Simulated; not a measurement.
**Be3N2 (P6_3/mmc): H_i (bond centre, by N), q = +1**

One charge state (+1) of a hydrogen interstitial in Be3N2 (P6_3/mmc), run in a cell of 120 host atoms with 1 H put in.

Program: an electronic-structure code. Level of theory: plane-wave PAW DFT, PBEsol; relaxation and single points of a defect supercell at fixed charge in a uniform background. Results are calculated unless marked as measured.

### Step 1. The structure

The cell holds 121 atoms: 72 Be, 48 N and 1 H. Its edges and angles: a = 9.829 Å, b = 9.829 Å, c = 9.710 Å, α = 90.0°, β = 90.0°, γ = 120.0°. It derives from Be3N2 (space group P6_3/mmc). Nearest the centre at fractional (0.500, 0.583, 0.539): H121 at 0.00 Å, Be94 at 0.90 Å, N112 at 0.90 Å, Be42 at 1.82 Å, Be101 at 1.82 Å, Be95 at 2.20 Å, Be6 at 2.20 Å, N54 at 2.20 Å. The cell carries charge +1.

The host's dielectric constants go in as inputs: (4.54, 4.54, 5.47) for the electrons alone, (11.71, 11.71, 32.82) with the ions, from a response run on this crystal (DFPT, PBEsol) at that run's own cell.

The cell's shortest repeat is 9.7 Å.

### Step 2. Geometry, PBEsol

Each atom starts 0.05 Å or so off its site in a random direction: a symmetric start keeps its symmetry, and would miss off-centre moves and Jahn–Teller distortions. Forces are taken at one point at (¼, ¼, ¼). The cell holds 1 electron fewer than the neutral one, with a uniform background that keeps it neutral on the whole.

Contents of qp1.relax/input.yaml:

```yaml
crystal:
  lattice:
    - [4.25594168, 2.45716908, 0.0]
    - [-4.25594168, 2.45716908, 0.0]
    - [0.0, 0.0, 9.71005664]
  atoms:
    - { symbol: Be, position: [0.0, 0.66666667, 0.07824696] }
    - { symbol: Be, position: [0.33333333, 0.33333333, 0.07824696] }
    - { symbol: Be, position: [0.66666667, 0.0, 0.07824696] }
    - { symbol: Be, position: [0.0, 0.33333333, 0.57824696] }
    - { symbol: Be, position: [0.33333333, 0.0, 0.57824696] }
    - { symbol: Be, position: [0.66666667, 0.66666667, 0.57824696] }
    - { symbol: Be, position: [0.0, 0.33333333, 0.92175304] }
    - { symbol: Be, position: [0.33333333, 0.0, 0.92175304] }
    - { symbol: Be, position: [0.66666667, 0.66666667, 0.92175304] }
    - { symbol: Be, position: [0.0, 0.66666667, 0.42175304] }
    - { symbol: Be, position: [0.33333333, 0.33333333, 0.42175304] }
    - { symbol: Be, position: [0.66666667, 0.0, 0.42175304] }
    - { symbol: Be, position: [0.0, 0.0, 0.25] }
    - { symbol: Be, position: [0.33333333, 0.66666667, 0.25] }
    - { symbol: Be, position: [0.66666667, 0.33333333, 0.25] }
    - { symbol: Be, position: [0.0, 0.0, 0.75] }
    - { symbol: Be, position: [0.33333333, 0.66666667, 0.75] }
    - { symbol: Be, position: [0.66666667, 0.33333333, 0.75] }
    - { symbol: "N", position: [0.0, 0.0, 0.0] }
    - { symbol: "N", position: [0.33333333, 0.66666667, 0.0] }
    - { symbol: "N", position: [0.66666667, 0.33333333, 0.0] }
    - { symbol: "N", position: [0.0, 0.0, 0.5] }
    - { symbol: "N", position: [0.33333333, 0.66666667, 0.5] }
    - { symbol: "N", position: [0.66666667, 0.33333333, 0.5] }
    - { symbol: "N", position: [0.0, 0.66666667, 0.25] }
    - { symbol: "N", position: [0.33333333, 0.33333333, 0.25] }
    - { symbol: "N", position: [0.66666667, 0.0, 0.25] }
    - { symbol: "N", position: [0.0, 0.33333333, 0.75] }
    - { symbol: "N", position: [0.33333333, 0.0, 0.75] }
    - { symbol: "N", position: [0.66666667, 0.66666667, 0.75] }
  supercell: [2, 2, 1]
  defects:
    - { interstitial: { symbol: H, position: [0.5, 0.583333, 0.539243] } }
total_charge: 1
basis:
  ecutwfc: 420
  xc_grid: 2
hamiltonian:
  xc: pbesol
kpoints:
  mp_grid: { grid: [1, 1, 1], shift: [0.25, 0.25, 0.25] }
scf:
  occupations: { method: fixed }
  max_iter: 60
output:
  forces: true
  charged_corrections:
    epsilon: [4.54, 4.54, 5.47]
    static_epsilon: [11.71, 11.71, 32.82]
relax:
  f_tol: 0.02
  max_steps: 80
  random_displacement: { amplitude: 0.05, seed: 6306 }
checkpoint:
  write: "../qp1.relax.run"
  compress: false
  write_wavefunctions: true
  write_every: 100000
```

Command:

```console
dft run input.yaml --threads 4 --pin off --max-ram 7536MiB --backend cpu --events-out ev --progress --plain --runs-dir out
```

Numbers of over 12 decimals in the logs are rounded to 6 here.

The log of the run:

```text
[... repeated set-up lines and file paths are left out, and long positions are rounded to six places ...]
Engine: dft, aarch64-unknown-linux-gnu
Pseudopotentials: kind: paw
Pseudopotential: Be, paw, valence charge 2, recommended cutoff 420 eV (normal), Be.paw
Pseudopotential: N, paw, valence charge 5, recommended cutoff 420 eV (normal), N.paw
Pseudopotential: H, paw, valence charge 1, recommended cutoff 420 eV (normal), H.paw
Functional definition: PBEsol
  exchange = pbesol_x
  correlation = pbesol_c
Crystal: 121 atoms, lattice volume = 812.349 Å³
Basis set: ecut = 420 eV, 15933 PW (Γ), exchange–correlation on 144×144×144 points (8 copies of the dense FFT grid, shifted against one another)
Bands: 313, of which v1, the nominal top of the filled ones, is band 192 counted from 1 (191 counted from 0)
Symmetry: 1 space group operations
k-points: 1
Non-local potential: Be, projectors of the file, l = 0: 2, l = 1: 2, l = 2: 1
Non-local potential: N, projectors of the file, l = 0: 2, l = 1: 2, l = 2: 1
Non-local potential: H, projectors of the file, l = 0: 2, l = 1: 1
PAW form: soft (Blöchl's): semilocal exchange-correlation on the pseudo side does not see the compensation charge
PAW frozen core: Be, regenerated for the run's functional, and the local potential with it (the file was generated under x = pbe(κ = 0.804, μ = 0.219515), c = pbe(β = 0.066725))
PAW frozen core: N, regenerated for the run's functional, and the local potential with it (the file was generated under x = pbe(κ = 0.804, μ = 0.219515), c = pbe(β = 0.066725))
PAW one-centre angular grid: Be, 110 points (default); XC on 64 Gauss nodes
PAW one-centre angular grid: N, 110 points (default); XC on 64 Gauss nodes
PAW one-centre angular grid: H, 110 points (default); XC on 64 Gauss nodes
Initial density: superposition of atomic densities (neutral atoms scaled as one to the charged cell's electrons: chi_scale 0, normalization atom), corrected by the library's trained network
Initial wavefunctions: pseudopotential atomic-orbital guess
Functional: x = pbesol(κ = 0.804, μ = 0.123457), c = pbesol(β = 0.046)
SCF iter   1: F=—  HF=-24820.643883 eV  |F-HF|=—  |Δ(HF+E_count)|=         —  Δρ=9.38e-3  dr2=1.12e0  ethr=1.77e-3  ⟨swp⟩=6.0  Hψ=1290  notcnv=0  defer=118
preconditioner: auto → Resta (q_TF=auto, 2.408 Å⁻¹)  ε∞=3.7  [insulator: Δε(μ)=4.260 eV  Ē_g=15.509 eV  n_scr=198 (ndim 8)  ℏωp=25.5 eV  f_vac=0.000  ε∞_Penn≈3.7]
SCF iter   2: F=—  HF=-24820.352170 eV  |F-HF|=—  |Δ(HF+E_count)|=   2.92e-1  Δρ=3.45e-3  dr2=1.20e-1  ethr=2.93e-4  ⟨swp⟩=3.0  Hψ=518  notcnv=0  defer=119
SCF iter   3: F=—  HF=-24820.316087 eV  |F-HF|=—  |Δ(HF+E_count)|=   3.61e-2  Δρ=1.36e-3  dr2=1.42e-2  ethr=3.11e-5  ⟨swp⟩=4.0  Hψ=394  notcnv=0  defer=119
SCF iter   4: F=—  HF=-24820.311456 eV  |F-HF|=—  |Δ(HF+E_count)|=   4.63e-3  Δρ=3.75e-4  dr2=8.86e-4  ethr=3.70e-6  ⟨swp⟩=4.0  Hψ=393  notcnv=0  defer=119
SCF iter   5: F=—  HF=-24820.311327 eV  |F-HF|=—  |Δ(HF+E_count)|=   1.29e-4  Δρ=1.50e-4  dr2=1.69e-4  ethr=2.31e-7  ⟨swp⟩=2.0  Hψ=513  notcnv=0  defer=119
SCF iter   6: F=-24820.311289 eV  HF=-24820.311289 eV  |F-HF|=3.60e-7  |Δ(HF+E_count)|=   3.79e-5  Δρ=3.41e-5  dr2=5.64e-6  ethr=2.60e-9  ⟨swp⟩=3.0  Hψ=941  notcnv=0
SCF 1 converged in 6 iterations: F = -24820.311289 eV  dr2 = 5.64e-6
  greatest PAW one-centre occupation: 0.798 electrons in one spin orbital (limit 2), on the N atom at site 111 (counted from 0), in its partial waves of l = 0
relax step   1: F+E_penalty+E_count = -24820.31128863 eV  Δ(F+E_penalty+E_count) = +0.000e0 eV  max|allowed force component| = 1.810e1 eV/Å  Δτ_max = 0.0000 Å  (6 SCF iters, dr2 threshold 1.00e-5 eV, accepted)
[... the SCF cycles and remarks between the steps are left out from here to the last step ...]
relax step   2: F+E_penalty+E_count = -24826.08378608 eV  Δ(F+E_penalty+E_count) = -5.772e0 eV  max|allowed force component| = 9.326e0 eV/Å  Δτ_max = 0.1678 Å  (5 SCF iters, dr2 threshold 1.00e-4 eV, accepted)
relax step   3: F+E_penalty+E_count = -24828.65695055 eV  Δ(F+E_penalty+E_count) = -2.573e0 eV  max|allowed force component| = 5.439e0 eV/Å  Δτ_max = 0.2000 Å  (6 SCF iters, dr2 threshold 1.00e-4 eV, accepted)
relax step   4: F+E_penalty+E_count = -24829.70175900 eV  Δ(F+E_penalty+E_count) = -1.045e0 eV  max|allowed force component| = 2.875e0 eV/Å  Δτ_max = 0.1953 Å  (5 SCF iters, dr2 threshold 1.00e-4 eV, accepted)
relax step   5: F+E_penalty+E_count = -24830.20361179 eV  Δ(F+E_penalty+E_count) = -5.019e-1 eV  max|allowed force component| = 1.072e0 eV/Å  Δτ_max = 0.2000 Å  (5 SCF iters, dr2 threshold 1.00e-4 eV, accepted)
relax step   6: F+E_penalty+E_count = -24830.37541411 eV  Δ(F+E_penalty+E_count) = -1.718e-1 eV  max|allowed force component| = 7.709e-1 eV/Å  Δτ_max = 0.2000 Å  (5 SCF iters, dr2 threshold 1.00e-4 eV, accepted)
relax step   7: F+E_penalty+E_count = -24830.43827827 eV  Δ(F+E_penalty+E_count) = -6.286e-2 eV  max|allowed force component| = 3.641e-1 eV/Å  Δτ_max = 0.2000 Å  (5 SCF iters, dr2 threshold 8.26e-5 eV, accepted)
relax step   8: F+E_penalty+E_count = -24830.44843247 eV  Δ(F+E_penalty+E_count) = -1.015e-2 eV  max|allowed force component| = 2.652e-2 eV/Å  Δτ_max = 0.0904 Å  (5 SCF iters, dr2 threshold 2.96e-5 eV, accepted)
relax step   9: F+E_penalty+E_count = -24830.44843355 eV  Δ(F+E_penalty+E_count) = -1.086e-6 eV  max|allowed force component| = 2.697e-2 eV/Å  Δτ_max = 0.0000 Å  (3 SCF iters, accepted)
SCF iter   1: F=—  HF=-24830.448454 eV  |F-HF|=—  |Δ(HF+E_count)|=         —  Δρ=4.15e-4  dr2=1.28e-3  ethr=3.21e-6  ⟨swp⟩=5.0  Hψ=583  notcnv=0  defer=119
SCF iter   2: F=—  HF=-24830.448172 eV  |F-HF|=—  |Δ(HF+E_count)|=   2.82e-4  Δρ=2.21e-4  dr2=3.24e-4  ethr=3.35e-7  ⟨swp⟩=2.0  Hψ=465  notcnv=0  defer=118
SCF iter   3: F=—  HF=-24830.448068 eV  |F-HF|=—  |Δ(HF+E_count)|=   1.04e-4  Δρ=6.28e-5  dr2=3.14e-5  ethr=8.44e-8  ⟨swp⟩=2.0  Hψ=387  notcnv=0  defer=112
SCF iter   4: F=—  HF=-24830.448870 eV  |F-HF|=—  |Δ(HF+E_count)|=   8.03e-4  Δρ=1.20e-5  dr2=9.42e-7  ethr=8.17e-9  ⟨swp⟩=2.0  Hψ=384  notcnv=0  defer=112
SCF iter   5: F=-24830.448870 eV  HF=-24830.448870 eV  |F-HF|=5.56e-8  |Δ(HF+E_count)|=   1.46e-7  Δρ=3.73e-6  dr2=9.01e-8  ethr=2.60e-11  ⟨swp⟩=4.0  Hψ=845  notcnv=0
SCF 10 converged in 5 iterations: F = -24830.448870 eV  dr2 = 9.01e-8
relax step  10: F+E_penalty+E_count = -24830.44887028 eV  Δ(F+E_penalty+E_count) = -4.367e-4 eV  max|allowed force component| = 5.048e-3 eV/Å  Δτ_max = 0.0164 Å  (5 SCF iters, accepted)
NSCF: frozen V_eff on 1 k-points
the band table was solved once a step of the walk had ended and its energy, with any forces and stress, was formed, with the checks that follow a solve (1643 applications of the Hamiltonian). They found nothing against the state; [...]
SCF converged after 5 iterations
Free energy (F): -24830.448870 eV
Harris-Foulkes:  -24830.448870 eV  (|F-HF|=5.56e-8)
Internal energy: -24830.448870 eV  (E = F + TS)
E sigma→0 (E₀):  -24830.448870 eV
Fermi energy:    7.717352 eV
--- Per-component energies (eV) ---
  E_band       = 670.331605
  E_kinetic    = 7975.026225
  E_local      = -9731.221384  (includes V_loc(G=0)·N_el)
  E_nonlocal   = 2520.844019
  E_hartree    = 3092.031137
  E_xc         = -4337.579448
  E_vxc        = -5236.259067  (∫ρ·V_xc dr)
  E_paw        = -10021.283082  (= ΣΔE_a)
  E_vpaw       = -1042.132948  (= ΣTr[D̂ρ^β])
  E_aug_tail   = 0.003399  (compensation charges beyond the density's cutoff)
  E_ewald      = -14330.304736
  E_core_change = 2.034999  (= ΣΔE_core)
  E_smearing   = -0.000000  (= −TS)
  E_closure    = -0.000000  (closes the sum)
  E_deformation_potential = 18.724375  (in the stress; not in F)
  Σ components = -24830.448870   (vs F -24830.448870, Δ=0.00e0)
--- Forces (eV/Å), atoms counted from 1 ---
  atom   1  Be     0.00012098    -0.00024712    -0.00001104
  atom   2  Be     0.00001081    -0.00031693    -0.00023934
  [... 3 atoms left out ...]
  atom   6  Be     0.00047976    -0.00075192     0.00127418
  [... 35 atoms left out ...]
  atom  42  Be    -0.00105580    -0.00081763    -0.00066140
  [... 11 atoms left out ...]
  atom  54  N      0.00057324     0.00071428    -0.00007161
  [... 39 atoms left out ...]
  atom  94  Be     0.00057439    -0.00063133    -0.00032859
  atom  95  Be     0.00095892     0.00043644     0.00120048
  [... 5 atoms left out ...]
  atom 101  Be     0.00030967     0.00140023    -0.00064811
  [... 4 atoms left out ...]
  atom 106  Be     0.00041112    -0.00047332    -0.00128855
  [... 5 atoms left out ...]
  atom 112  N     -0.00106971     0.00055121    -0.00504833
  atom 113  N     -0.00025907    -0.00064565    -0.00026958
  [... 7 atoms left out ...]
  atom 121  H      0.00069520    -0.00023115     0.00246175
  max |Σ_I F_I| component: 7.83e-5 eV/Å
--- Charged-cell corrections in eV (Makov–Payne, q = +1.000 e, ε = [11.710, 11.710, 32.820]) ---
  F (periodic)     = -24830.448870  (uncorrected; the corrections below are reported, never added to it)
  E_corr1          = +0.124288  (monopole, q²α_M/2ε̄L, of the cell on which ε is isotropic)
  F Makov-Payne    = -24830.324582  (F + E_corr1; no measured alignment; for a localised charge, not one spread in a band: unchecked)
  no potential alignment in this run, which stands beside a crystal: run the host's input off dft write-host-input, and read the two finished runs by dft place-levels (neither reads a slab, a wire or a sheet, whose cell leaves a vacuum)
--- Band table (eV) ---
  k-point 0: bands = ["-8.8097", "-8.1091", "-7.8820", "-7.8800", [... 305 left out ...] "19.5354", "19.5458", "19.5603", "19.6682"]
--- Relaxed structure (10 steps of the walk, 10 accepted, 0 SCFs on fresh bases) ---
  F+E_penalty+E_count = -24830.44887028 eV   max|allowed force component| = 5.048e-3 eV/Å
  atoms:
    - { symbol: Be, position: [-0.000124, 0.332846, 0.078127] }
    - { symbol: Be, position: [0.165014, 0.165639, 0.078268] }
    [... 3 atoms left out ...]
    - { symbol: Be, position: [0.313890, 0.314471, 0.579984] }
    [... 35 atoms left out ...]
    - { symbol: Be, position: [0.330993, 0.501041, 0.420871] }
    [... 11 atoms left out ...]
    - { symbol: N, position: [0.334129, 0.668711, 0.498928] }
    [... 39 atoms left out ...]
    - { symbol: Be, position: [0.500310, 0.687688, 0.580093] }
    - { symbol: Be, position: [0.686689, 0.500913, 0.579992] }
    [... 5 atoms left out ...]
    - { symbol: Be, position: [0.669790, 0.670452, 0.420881] }
    [... 4 atoms left out ...]
    - { symbol: Be, position: [0.500307, 0.500925, 0.784476] }
    [... 5 atoms left out ...]
    - { symbol: N, position: [0.500346, 0.500923, 0.492334] }
    - { symbol: N, position: [0.666543, 0.834903, 0.498918] }
    [... 7 atoms left out ...]
    - { symbol: H, position: [0.500206, 0.501175, 0.599934] }
```

Elapsed: 98 s, on 4 threads of Arm Neoverse V2, shared host; peak memory 1.7 GiB.

Step by step:

```csv
step,energy less that of the first step (eV),largest force component (eV/Å)
1,0.0000,18.1039
2,-5.7725,9.3262
3,-8.3457,5.4388
4,-9.3905,2.8751
5,-9.8923,1.0722
6,-10.0641,0.7709
7,-10.1270,0.3641
8,-10.1371,0.0265
9,-10.1371,0.0270
10,-10.1376,0.0050
```

The atoms that moved most (Å, from the sites as typed, ahead of the random displacement, the mean shift of all atoms taken out):

```csv
atom,dx,dy,dz,length
H121,0.701,-0.406,0.587,1.000
Be106,-0.006,0.003,0.332,0.332
Be94,-0.177,0.102,0.016,0.204
Be6,-0.005,-0.191,0.014,0.192
Be95,0.162,0.100,0.015,0.191
N109,-0.006,0.003,-0.101,0.101
N112,-0.005,0.003,-0.077,0.077
Be97,-0.064,0.036,0.006,0.073
```

The largest force component ends at 0.0050 eV/Å, within the tolerance of 0.02 eV/Å. The energy fell by 10.14 eV, counted from the randomly displaced start.

Neighbours of H121 at the end:

```csv
atom,distance (Å)
N112,1.045
Be106,1.792
Be94,1.843
Be6,1.843
Be95,1.844
N118,2.188
N30,2.191
N119,2.192
```

[end of part 1 of 2]

[Logs are printed without paths, hosts, clocks, repeated set-up lines and the standing remarks that a program may print on its own settings, such as how far it seeks lower states.]

[Hosts, paths, dates, database ids (printed as entryN), source tags and the programs' standing remarks are cut or masked in the printed files.]

[A defect's name tells the site on which it was built; relaxed atoms can leave that site.]

[For some hosts the program warned that the k-mesh of the response run may be too coarse for force constants and the static dielectric constant; such warnings are not shown here.]
